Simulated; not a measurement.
## Magnetic state of EuZn2Si2 from several starts

Aim: find out whether EuZn2Si2 carries moments, and which collinear order costs least.

Calculated with an electronic-structure code; PBEsol with U = 6 eV on Eu f; plane-wave spin-polarised DFT, collinear, default PAW files, self-consistent single point.

In doubt: couplings from runs with rigid moments are approximate, which bears on exchange couplings and what follows from them.

## 1. The structure

It takes space group I4/mmm (No. 139, tetragonal). The conventional cell has a = 4.241 Å, b = 4.241 Å, c = 10.146 Å, α = 90.00°, β = 90.00°, γ = 90.00°. Eu has 10 Si at 3.22 to 3.89 Å and 8 Zn at 3.31 Å nearest. Zn has 4 Si at 2.52 Å and 4 Zn at 3.00 Å and 4 Eu at 3.31 Å nearest. Nearest to Si lie 1 Si at 2.36 Å and 4 Zn at 2.52 Å and 5 Eu at 3.22 to 3.89 Å. Farther neighbours are not listed.

## 2. Start 1: ferro +

The first start has every moment pointing the same way.

input.yaml reads:

```yaml
crystal:
  lattice:
    - [-2.1204497006, 2.1204497006, 5.072958973]
    - [2.1204497006, -2.1204497006, 5.072958973]
    - [2.1204497006, 2.1204497006, -5.072958973]
  atoms:
    - { symbol: Eu, position: [0.0, 0.0, 0.0], spin: 7.0 }
    - { symbol: Zn, position: [0.25, 0.75, 0.5] }
    - { symbol: Zn, position: [0.75, 0.25, 0.5] }
    - { symbol: Si, position: [0.61649902, 0.61649902, 0.0] }
    - { symbol: Si, position: [0.38350098, 0.38350098, 0.0] }
magnetization:
  spin_polarized: true
kpoints:
  mp_grid: { grid: [14, 14, 14] }
hamiltonian:
  xc: pbesol
  hubbard:
    sites: [{ species: Eu, l: f, u_eff: 6.0 }]
    projectors: ortho-atomic
scf:
  occupations: { method: fermi_dirac, width: 0.1 }
  lower_state_search: "off"
checkpoint:
  write: ground.run
  compress: false
  write_wavefunctions: false
  write_every: 100000
```

The run is started by

```bash
$ dft run input.yaml --threads 4 --pin off --max-ram 8192MiB --backend cpu --events-out ev --progress --plain --runs-dir out
```

Numbers of over 12 decimals in the logs are rounded to 6 here.

Output:

```text
Engine: dft, aarch64-unknown-linux-gnu
Pseudopotentials: kind: paw
Pseudopotential: Eu, paw, valence charge 17, recommended cutoff 420 eV (normal), Eu.paw
Pseudopotential: Zn, paw, valence charge 12, recommended cutoff 420 eV (normal), Zn.paw
Pseudopotential: Si, paw, valence charge 4, recommended cutoff 420 eV (normal), Si.paw
Functional definition: PBEsol
  exchange = pbesol_x
  correlation = pbesol_c
Crystal: 5 atoms, lattice volume = 91.238 Å³
Basis set: ecut = 420 eV, 1753 PW (Γ)
Bands: 34, of which v1, the nominal top of the filled ones, is band 25 counted from 1 (24 counted from 0)
Symmetry: 16 space group operations
Space group: I4/mmm (ITA 139), of the structure as read, at distance tolerance 4.5e-5 Å
Magnetic group: BNS 139.531 (UNI 1191), of the structure as read, at distance tolerance 4.5e-5 Å
k-points: 244 of 2744
Non-local potential: Eu, projectors of the file, l = 0: 3, l = 1: 2, l = 2: 2, l = 3: 3
Non-local potential: Zn, projectors of the file, l = 0: 2, l = 1: 2, l = 2: 3, l = 3: 1
Non-local potential: Si, projectors of the file, l = 0: 2, l = 1: 2, l = 2: 2
PAW form: soft (Blöchl's): semilocal exchange-correlation on the pseudo side does not see the compensation charge
PAW frozen core: Eu, regenerated for the run's functional, and the local potential with it (the file was generated under x = pbe(κ = 0.804, μ = 0.219515), c = pbe(β = 0.066725))
PAW frozen core: Zn, regenerated for the run's functional, and the local potential with it (the file was generated under x = pbe(κ = 0.804, μ = 0.219515), c = pbe(β = 0.066725))
PAW frozen core: Si, regenerated for the run's functional, and the local potential with it (the file was generated under x = pbe(κ = 0.804, μ = 0.219515), c = pbe(β = 0.066725))
PAW one-centre angular grid: Eu, 590 points (default); XC on 64 Gauss nodes
PAW one-centre angular grid: Zn, 590 points (default); XC on 64 Gauss nodes
PAW one-centre angular grid: Si, 110 points (default); XC on 64 Gauss nodes
Initial density: superposition of atomic densities (chi_scale 0.1, normalization cell)
Starting moments: Σ|m| = 7 μB on 1 of 5 sites
Initial wavefunctions: pseudopotential atomic-orbital guess
Functional: x = pbesol(κ = 0.804, μ = 0.123457), c = pbesol(β = 0.046)
SCF iter   1: F=—  HF=-16470.455287 eV  |F-HF|=—  |Δ(HF+E_count)|=         —  Δρ=2.17e-1 (↑2.17e-1 ↓1.65e-1)  dr2=8.22e0  dr2_m=2.95e1  M=7.317 μB ∫|m|=7.567 μB  β_m=1.00  ethr=3.10e-3  ⟨swp⟩=6.4  Hψ=76529  notcnv=0
preconditioner: auto → Kerker (q_TF=auto, 2.460 Å⁻¹)  [metal: Δε(μ)=0.005 eV  Ē_g=10.040 eV  σ=0.100 eV  W_gap=0.01  n_scr=30 (ndim 8)  ℏωp=26.7 eV  f_vac=0.000  D(μ)=1.37/eV (n_scr^D=10)]
spin=Collinear: Kerker preconditioning applied to the charge; magnetization (m = ρ↑ − ρ↓) channel mixes plain (no charge-response kernel on spin).
SCF iter   2: F=—  HF=-16463.121977 eV  |F-HF|=—  |Δ(HF+E_count)|=    7.33e0  Δρ=3.89e-2 (↑3.89e-2 ↓1.98e-2)  dr2=2.09e0  dr2_m=5.23e-1  M=7.101 μB ∫|m|=7.343 μB  β_m=1.00  ethr=3.10e-3  ⟨swp⟩=3.1  Hψ=44110  notcnv=0  defer=1261
SCF iter   3: F=—  HF=-16465.520586 eV  |F-HF|=—  |Δ(HF+E_count)|=    2.40e0  Δρ=1.16e-2 (↑1.16e-2 ↓8.29e-3)  dr2=6.68e-1  dr2_m=1.04e-2  M=7.041 μB ∫|m|=7.248 μB  β_m=1.00  ethr=3.10e-3  ⟨swp⟩=3.1  Hψ=27956  notcnv=0  defer=1111
SCF iter   4: F=—  HF=-16467.421538 eV  |F-HF|=—  |Δ(HF+E_count)|=    1.90e0  Δρ=9.11e-3 (↑9.11e-3 ↓3.00e-3)  dr2=4.82e-2  dr2_m=1.96e-2  M=7.008 μB ∫|m|=7.195 μB  β_m=0.30  ethr=1.36e-3  ⟨swp⟩=3.8  Hψ=37338  notcnv=0  defer=1109
SCF iter   5: F=—  HF=-16469.662072 eV  |F-HF|=—  |Δ(HF+E_count)|=    2.24e0  Δρ=5.21e-3 (↑3.62e-3 ↓5.21e-3)  dr2=5.67e-2  dr2_m=2.04e-3  M=7.025 μB ∫|m|=7.208 μB  β_m=1.00  ethr=9.83e-5  ⟨swp⟩=2.3  Hψ=36278  notcnv=0  defer=976
SCF iter   6: F=—  HF=-16470.334137 eV  |F-HF|=—  |Δ(HF+E_count)|=   6.72e-1  Δρ=2.68e-3 (↑2.25e-3 ↓2.68e-3)  dr2=1.58e-2  dr2_m=6.18e-4  M=7.016 μB ∫|m|=7.191 μB  β_m=1.00  ethr=9.83e-5  ⟨swp⟩=2.5  Hψ=31968  notcnv=0  defer=977
SCF iter   7: F=—  HF=-16470.728508 eV  |F-HF|=—  |Δ(HF+E_count)|=   3.94e-1  Δρ=1.50e-2 (↑1.50e-2 ↓1.36e-3)  dr2=1.97e-1  dr2_m=4.03e-2  M=6.980 μB ∫|m|=7.146 μB  β_m=0.30  ethr=3.23e-5  ⟨swp⟩=3.2  Hψ=36813  notcnv=0  defer=975
SCF iter   8: F=—  HF=-16470.787079 eV  |F-HF|=—  |Δ(HF+E_count)|=   5.86e-2  Δρ=7.63e-4 (↑7.63e-4 ↓4.68e-4)  dr2=5.72e-4  dr2_m=1.94e-4  M=7.016 μB ∫|m|=7.190 μB  β_m=1.00  ethr=3.23e-5  ⟨swp⟩=2.8  Hψ=35081  notcnv=0  defer=975
SCF iter   9: F=—  HF=-16470.850355 eV  |F-HF|=—  |Δ(HF+E_count)|=   6.33e-2  Δρ=1.06e-3 (↑1.06e-3 ↓4.93e-4)  dr2=7.22e-4  dr2_m=3.03e-4  M=7.014 μB ∫|m|=7.187 μB  β_m=0.30  ethr=1.17e-6  ⟨swp⟩=2.2  Hψ=30233  notcnv=0  defer=974
SCF iter  10: F=—  HF=-16470.882892 eV  |F-HF|=—  |Δ(HF+E_count)|=   3.25e-2  Δρ=5.29e-4 (↑5.13e-4 ↓5.29e-4)  dr2=6.93e-4  dr2_m=3.89e-5  M=7.017 μB ∫|m|=7.190 μB  β_m=1.00  ethr=1.17e-6  ⟨swp⟩=2.0  Hψ=27969  notcnv=0  defer=974
SCF iter  11: F=—  HF=-16470.899601 eV  |F-HF|=—  |Δ(HF+E_count)|=   1.67e-2  Δρ=2.59e-4 (↑2.59e-4 ↓1.76e-4)  dr2=1.72e-5  dr2_m=3.57e-5  M=7.016 μB ∫|m|=7.188 μB  β_m=0.30  ethr=1.17e-6  ⟨swp⟩=2.0  Hψ=29083  notcnv=0  defer=974
Mixer restart at iter 11: flushing history
spin-set hold released at iteration 11 (settled: charge residual and site-moment steps within their bounds): the magnetisation degrees of freedom join the quasi-Newton model from the next iteration; the mixer history was flushed
SCF iter  12: F=—  HF=-16470.907120 eV  |F-HF|=—  |Δ(HF+E_count)|=   7.52e-3  Δρ=2.21e-4 (↑9.81e-5 ↓2.21e-4)  dr2=3.30e-5  dr2_m=1.78e-5  M=7.016 μB ∫|m|=7.188 μB  β_m=0.65  ethr=3.50e-8  ⟨swp⟩=3.0  Hψ=30945  notcnv=0  defer=974
SCF iter  13: F=—  HF=-16470.914982 eV  |F-HF|=—  |Δ(HF+E_count)|=   7.86e-3  Δρ=8.67e-4 (↑8.67e-4 ↓1.07e-4)  dr2=4.33e-4  dr2_m=1.95e-4  M=7.015 μB ∫|m|=7.186 μB  β_m=0.50  ethr=3.50e-8  ⟨swp⟩=3.0  Hψ=41912  notcnv=0  defer=974
SCF iter  14: F=—  HF=-16470.914786 eV  |F-HF|=—  |Δ(HF+E_count)|=   1.96e-4  Δρ=1.83e-4 (↑1.83e-4 ↓1.07e-4)  dr2=4.27e-6  dr2_m=1.73e-5  M=7.016 μB ∫|m|=7.187 μB  β_m=0.75  ethr=3.50e-8  ⟨swp⟩=2.5  Hψ=30584  notcnv=0  defer=974
SCF iter  15: F=—  HF=-16470.914794 eV  |F-HF|=—  |Δ(HF+E_count)|=   7.72e-6  Δρ=6.96e-5 (↑6.96e-5 ↓2.58e-5)  dr2=1.89e-6  dr2_m=1.73e-6  M=7.016 μB ∫|m|=7.188 μB  β_m=0.87  ethr=8.71e-9  ⟨swp⟩=2.0  Hψ=23925  notcnv=0  defer=974
SCF iter  16: F=—  HF=-16470.914794 eV  |F-HF|=—  |Δ(HF+E_count)|=   2.53e-7  Δρ=1.65e-5 (↑1.65e-5 ↓1.62e-5)  dr2=5.34e-7  dr2_m=4.68e-10  M=7.016 μB ∫|m|=7.188 μB  β_m=0.65  ethr=3.85e-9  ⟨swp⟩=2.0  Hψ=25423  notcnv=0  defer=974
SCF iter  17: F=-16470.914794 eV  HF=-16470.914794 eV  |F-HF|=1.25e-8  |Δ(HF+E_count)|=   2.93e-7  Δρ=3.25e-6 (↑2.42e-6 ↓3.25e-6)  dr2=3.17e-8  dr2_m=2.85e-9  M=7.016 μB ∫|m|=7.188 μB  ethr=2.04e-10  ⟨swp⟩=8.9  Hψ=76051  notcnv=0
SCF 1 converged in 17 iterations: F = -16470.914794 eV  dr2 = 3.17e-8
  greatest PAW one-centre occupation: 1.000 electrons in one spin orbital (limit 2), on the Eu atom at site 0 (counted from 0), in its partial waves of l = 0
SCF converged after 17 iterations
Magnetization: 7.0162 μB (28.0081 up, 20.9919 down)
Absolute magnetization: 7.1904 μB (∫|ρ↑−ρ↓|, with the PAW one-centre terms)
Spin contamination: 0.0674 ħ² per cell (⟨S²⟩ above its minimum at these occupations)
Per-site moments (μB) at R_I (Å): [(6.901661, 1.329614), (-0.007492, 1.037907), (-0.007492, 1.037907), (-0.019255, 0.975141), (-0.019255, 0.975141)]
Free energy (F): -16470.914794 eV
Harris-Foulkes:  -16470.914794 eV  (|F-HF|=1.25e-8)
Internal energy: -16470.876759 eV  (E = F + TS)
E sigma→0 (E₀):  -16470.895777 eV
Entropy (-TS):   -0.038035 eV (-7.607 meV/atom)
Fermi energy:    11.265936 eV
--- Per-component energies (eV) ---
  E_band       = 126.248261
  E_kinetic    = 697.236716
  E_local      = -5470.543879  (includes V_loc(G=0)·N_el)
  E_nonlocal   = 1753.028926
  E_hartree    = 2290.843857
  E_xc         = -560.228890
  E_vxc        = -405.732650  (∫ρ·V_xc dr)
  E_hubbard    = 0.260627  (on-site DFT+U / exact-exchange correction)
  E_vhub       = -20.289783  (the Hubbard potential's part of the band-sum identity)
  E_paw        = -10860.485124  (= ΣΔE_a)
  E_vpaw       = -1009.138636  (= ΣTr[D̂ρ^β])
  E_aug_tail   = -0.000666  (compensation charges beyond the density's cutoff)
  E_ewald      = -4323.232989
  E_core_change = 2.244662  (= ΣΔE_core)
  E_smearing   = -0.038035  (= −TS)
  E_closure    = 0.000000  (closes the sum)
  Σ components = -16470.914794   (vs F -16470.914794, Δ=0.00e0)
Occupation matrices written to <dir>
```

Run time: 48 s. Hardware: 4 threads of Arm Neoverse V1, shared host; peak memory 1.4 GiB.

Site moment by atom:

```
atom  site moment (μB)
 Eu1              6.90
 Zn2             -0.01
 Zn3             -0.01
 Si4             -0.02
 Si5             -0.02
```

The run ends ferromagnetic, with moments up to 6.90 μB.

## 3. Start 2: antiferro q=(0,0,1/2) +−

Wavevectors q are in fractions of the reciprocal vectors of the first cell as typed.

Now an order with opposed moments, at the same cutoff and smearing.

The cell is doubled to 10 atoms to hold this order.

input.yaml, the sections that differ from step 2:

```yaml
crystal:
  lattice:
    - [-2.1204497006, 2.1204497006, 5.072958973]
    - [2.1204497006, -2.1204497006, 5.072958973]
    - [4.2408994012, 4.2408994012, -10.145917946]
  atoms:
    - { symbol: Eu, position: [0.0, 0.0, 0.0], spin: 7.0 }
    - { symbol: Eu, position: [0.0, 0.0, 0.5], spin: -7.0 }
    - { symbol: Zn, position: [0.25, 0.75, 0.25] }
    - { symbol: Zn, position: [0.25, 0.75, 0.75] }
    - { symbol: Zn, position: [0.75, 0.25, 0.25] }
    - { symbol: Zn, position: [0.75, 0.25, 0.75] }
    - { symbol: Si, position: [0.61649902, 0.61649902, 0.0] }
    - { symbol: Si, position: [0.61649902, 0.61649902, 0.5] }
    - { symbol: Si, position: [0.38350098, 0.38350098, 0.0] }
    - { symbol: Si, position: [0.38350098, 0.38350098, 0.5] }
kpoints:
  mp_grid: { grid: [14, 14, 7] }
# magnetization, hamiltonian, scf, checkpoint: as in step 2
```

Output:

```text
[...]
Crystal: 10 atoms, lattice volume = 182.477 Å³
Basis set: ecut = 420 eV, 3539 PW (Γ)
Bands: 68, of which v1, the nominal top of the filled ones, is band 49 counted from 1 (48 counted from 0)
Symmetry: 8 space group operations
[...]
k-points: 228 of 1372
[...]
Starting moments: Σ|m| = 14 μB on 2 of 10 sites
Starting magnetic order: antiferromagnet; a translation exchanges its spin sublattices: spin-degenerate at every k-point
[...]
SCF iter   1: F=—  HF=-32940.996382 eV  |F-HF|=—  |Δ(HF+E_count)|=         —  Δρ=1.93e-1 (↑1.93e-1 ↓1.93e-1)  dr2=1.65e1  dr2_m=5.91e1  M=0.000 μB ∫|m|=14.964 μB  β_m=1.00  ethr=3.10e-3  ⟨swp⟩=6.7  Hψ=73525  notcnv=0  defer=90
[...]
SCF iter  17: F=-32941.817940 eV  HF=-32941.817940 eV  |F-HF|=1.77e-8  |Δ(HF+E_count)|=   1.05e-6  Δρ=2.84e-6 (↑2.84e-6 ↓2.84e-6)  dr2=4.83e-8  dr2_m=6.50e-9  M=0.000 μB ∫|m|=14.249 μB  ethr=1.02e-10  ⟨swp⟩=16.9  Hψ=90268  notcnv=0
SCF 1 converged in 17 iterations: F = -32941.817940 eV  dr2 = 4.83e-8
[...]
SCF converged after 17 iterations
Magnetization: 0.0000 μB (49.0000 up, 49.0000 down)
Absolute magnetization: 14.2536 μB (∫|ρ↑−ρ↓|, with the PAW one-centre terms)
[...]
Per-site moments (μB) at R_I (Å): [(6.897200, 1.329614), (-6.897200, 1.329614), (-9.85900199095704e-17, 1.037907), (-1.2964399569194495e-16, 1.037907), (-5.552521278468335e-17, 1.037907), (-2.237128132569891e-16, 1.037907), (0.00183329, 0.975141), (-0.00183329, 0.975141), (0.00183329, 0.975141), (-0.00183329, 0.975141)]
Free energy (F): -32941.817940 eV
[...]
Internal energy: -32941.740959 eV  (E = F + TS)
E sigma→0 (E₀):  -32941.779450 eV
Entropy (-TS):   -0.076982 eV (-7.698 meV/atom)
Fermi energy:    11.269989 eV
[...]
Occupation matrices written to <dir>
```

Elapsed: 1.7 min, on 4 threads; peak memory 4 GiB.

Site moment by atom:

```
atom  site moment (μB)
 Eu1              6.90
 Eu2             -6.90
 Zn3              0.00
 Zn4              0.00
 Zn5              0.00
 Zn6              0.00
 Si7              0.00
 Si8              0.00
 Si9              0.00
Si10              0.00
```

The run ends antiferromagnetic, with moments up to 6.90 μB, 1.16 meV an atom above the first run in free energy.

## 4. Order 3, typed as antiferro q=(0,1/2,0) +−

The density is converged from the given moments; the state reached depends on that start.

The cell is doubled to 10 atoms to hold this order.

This run holds the same structure in another cell (b 5.893 → 11.786 Å, c 11.786 → 5.893 Å).

input.yaml, the sections that differ from step 3:

```yaml
crystal:
  lattice:
    - [-2.1204497006, 2.1204497006, 5.072958973]
    - [4.2408994012, -4.2408994012, 10.145917946]
    - [2.1204497006, 2.1204497006, -5.072958973]
  atoms:
    - { symbol: Eu, position: [0.0, 0.0, 0.0], spin: 7.0 }
    - { symbol: Eu, position: [0.0, 0.5, 0.0], spin: -7.0 }
    - { symbol: Zn, position: [0.25, 0.375, 0.5] }
    - { symbol: Zn, position: [0.25, 0.875, 0.5] }
    - { symbol: Zn, position: [0.75, 0.125, 0.5] }
    - { symbol: Zn, position: [0.75, 0.625, 0.5] }
    - { symbol: Si, position: [0.61649902, 0.30824951, 0.0] }
    - { symbol: Si, position: [0.61649902, 0.80824951, 0.0] }
    - { symbol: Si, position: [0.38350098, 0.19175049, 0.0] }
    - { symbol: Si, position: [0.38350098, 0.69175049, 0.0] }
kpoints:
  mp_grid: { grid: [14, 7, 14] }
# magnetization, hamiltonian, scf, checkpoint: as in step 3
```

Output:

```text
[...]
Crystal: 10 atoms, lattice volume = 182.477 Å³
Basis set: ecut = 420 eV, 3541 PW (Γ)
Bands: 68, of which v1, the nominal top of the filled ones, is band 49 counted from 1 (48 counted from 0)
Symmetry: 4 space group operations
[...]
k-points: 372 of 1372
[...]
Starting moments: Σ|m| = 14 μB on 2 of 10 sites
[...]
Free energy (F): -32941.824855 eV
[...]
Internal energy: -32941.748756 eV  (E = F + TS)
E sigma→0 (E₀):  -32941.786806 eV
Entropy (-TS):   -0.076098 eV (-7.610 meV/atom)
Fermi energy:    11.268105 eV
[...]
Occupation matrices written to <dir>
[key lines of the parts left out:]
SCF converged after 17 iterations
Magnetization: 0.0000 μB (49.0000 up, 49.0000 down)
```

The job ended after 3 min (4 threads; peak memory 6.1 GiB).

Site moment by atom:

```
atom  site moment (μB)
 Eu1              6.90
 Eu2             -6.90
 Zn3              0.00
 Zn4              0.00
 Zn5              0.00
 Zn6              0.00
 Si7              0.00
 Si8              0.00
 Si9              0.00
Si10              0.00
```

The run ends antiferromagnetic, with moments up to 6.90 μB, 0.473 meV an atom above the first run in free energy.

## 5. Start 4: antiferro q=(1/2,1/2,1/2) +−

A self-consistent run from these starting moments shows which magnetic state they lead to.

This order needs a doubled cell of 10 atoms.

This run holds the same structure in another cell (a 5.893 → 11.786 Å, b 11.786 → 10.146 Å, c 5.893 → 4.241 Å, α 137.8 → 90.0°, β 137.8 → 68.9°, γ 61.2 → 30.6°).

input.yaml, the sections that differ from step 4:

```yaml
crystal:
  lattice:
    - [-4.2408994012, 4.2408994012, 10.145917946]
    - [0.0, 0.0, 10.145917946]
    - [0.0, 4.2408994012, 0.0]
  atoms:
    - { symbol: Eu, position: [0.0, 0.0, 0.0], spin: 7.0 }
    - { symbol: Eu, position: [0.5, 0.0, 0.0], spin: -7.0 }
    - { symbol: Zn, position: [0.5, 0.75, 0.5] }
    - { symbol: Zn, position: [0.0, 0.75, 0.5] }
    - { symbol: Zn, position: [0.0, 0.25, 0.5] }
    - { symbol: Zn, position: [0.5, 0.25, 0.5] }
    - { symbol: Si, position: [0.0, 0.61649902, 0.0] }
    - { symbol: Si, position: [0.5, 0.61649902, 0.0] }
    - { symbol: Si, position: [0.0, 0.38350098, 0.0] }
    - { symbol: Si, position: [0.5, 0.38350098, 0.0] }
kpoints:
  mp_grid: { grid: [7, 14, 14] }
# magnetization, hamiltonian, scf, checkpoint: as in step 4
```

Output:

```text
[...]
Free energy (F): -32941.819672 eV
[...]
Internal energy: -32941.741966 eV  (E = F + TS)
E sigma→0 (E₀):  -32941.780819 eV
Entropy (-TS):   -0.077707 eV (-7.771 meV/atom)
Fermi energy:    11.263635 eV
[...]
Occupation matrices written to <dir>
[key lines of the parts left out:]
SCF converged after 19 iterations
Magnetization: 0.0000 μB (49.0000 up, 49.0000 down)
```

It took 94 s on 4 threads; peak memory 2.7 GiB.

The run ends antiferromagnetic, with moments up to 6.90 μB, 0.992 meV an atom above the first run in free energy.

## 6. Ranking

Lowest of the starts tried; no proof of the ground state. Ranking, by row:

```
                 typed order        final state  order kept  energy over the lowest (meV an atom)  energy (meV a magnetic atom)  largest moment (μB)  net moment (μB a cell)  atoms
                     ferro +      ferromagnetic         yes                                     0                             0                6.902                   7.016      5
    antiferro q=(0,1/2,0) +-  antiferromagnetic         yes                                 0.473                         2.367                6.902                       0     10
antiferro q=(1/2,1/2,1/2) +-  antiferromagnetic         yes                                 0.992                         4.958                6.898                       0     10
    antiferro q=(0,0,1/2) +-  antiferromagnetic         yes                                 1.165                         5.824                6.897                       0     10
```

## 7. Check by the couplings

Couplings from a run on the lowest state (rigid moments), the nearest shells, then any above a tenth of the largest J:

```
 pair  distance (Å)  mean J (meV)  range within the shell (meV)
Eu–Eu          4.24         0.422                             0
Eu–Eu          5.89         0.212                             0
Eu–Eu          6.00        -0.211                             0
Eu–Eu          8.41        0.0418                             0
Eu–Eu          8.48        0.0204                             0
Eu–Eu          9.48       -0.0270                             0
Eu–Eu         10.15        0.0398                             0
Eu–Eu         10.33       -0.0368                             0
```

With E = −Σ J e·e over ordered pairs, summed pair by pair out to 11.94 Å, the orders cost (meV a magnetic atom):

```
                 typed order  self-consistent  from the couplings
                     ferro +              0.0                 0.0
    antiferro q=(0,1/2,0) +-              2.4                 2.1
antiferro q=(1/2,1/2,1/2) +-              5.0                 4.0
    antiferro q=(0,0,1/2) +-              5.8                 5.3
```

## 8. Results

- lowest state found: ferromagnetic (typed ferro +)
- largest site moment in that state: 6.90 μB
- net moment a cell in that state: 7.02 μB
- next state: antiferromagnetic, 2.37 meV a magnetic atom higher

Of the runs that finished, the ferromagnetic state from the start «ferro +» lies lowest, with moments up to 6.90 μB, 2.4 meV a magnetic atom below the next, an antiferromagnetic state. The moments on Eu change by no more than 1 % between the orders, so they keep their size. A coupling run on the lowest state with moments reads a negative rotation (-0.24 meV a cell at q = (0.07, -0.07, 0.07) of its cell, a point of a coarse mesh), so another order, collinear or not, may lie lower; for orders in the ranking the self-consistent energies outweigh this reading. The couplings rank the orders as the self-consistent runs do; the largest miss is 0.929 meV, on an order at 4.96 meV.

What this leaves open: Only free energies at a smearing of 0.1 eV are compared; with states at the Fermi level the differences shift at zero width. Only 4 distinct collinear end states were compared; further patterns, canted and longer-period orders are not in the ranking. The cell is a computed entry of a database, at its computed volume; whether it is the phase that this substance takes at low temperature was not checked, so the results belong to this structure alone. The program's own search for lower states was off in the run that this rests on. The 4f shell is half filled, so it carries no orbital moment to first order.

[Logs and program files are shortened in this print: banners, set-up blocks, solver, clock and traceback lines can be left out without a mark of their own.]

[Logs are printed without paths, hosts, clocks, repeated set-up lines and the standing remarks that a program may print on its own settings, such as how far it seeks lower states.]

[Hosts, paths, dates, database ids (printed as entryN), source tags and the programs' standing remarks are cut or masked in the printed files.]

[Where a cell is said to come from a database of computed structures, the database is the Materials Project.]
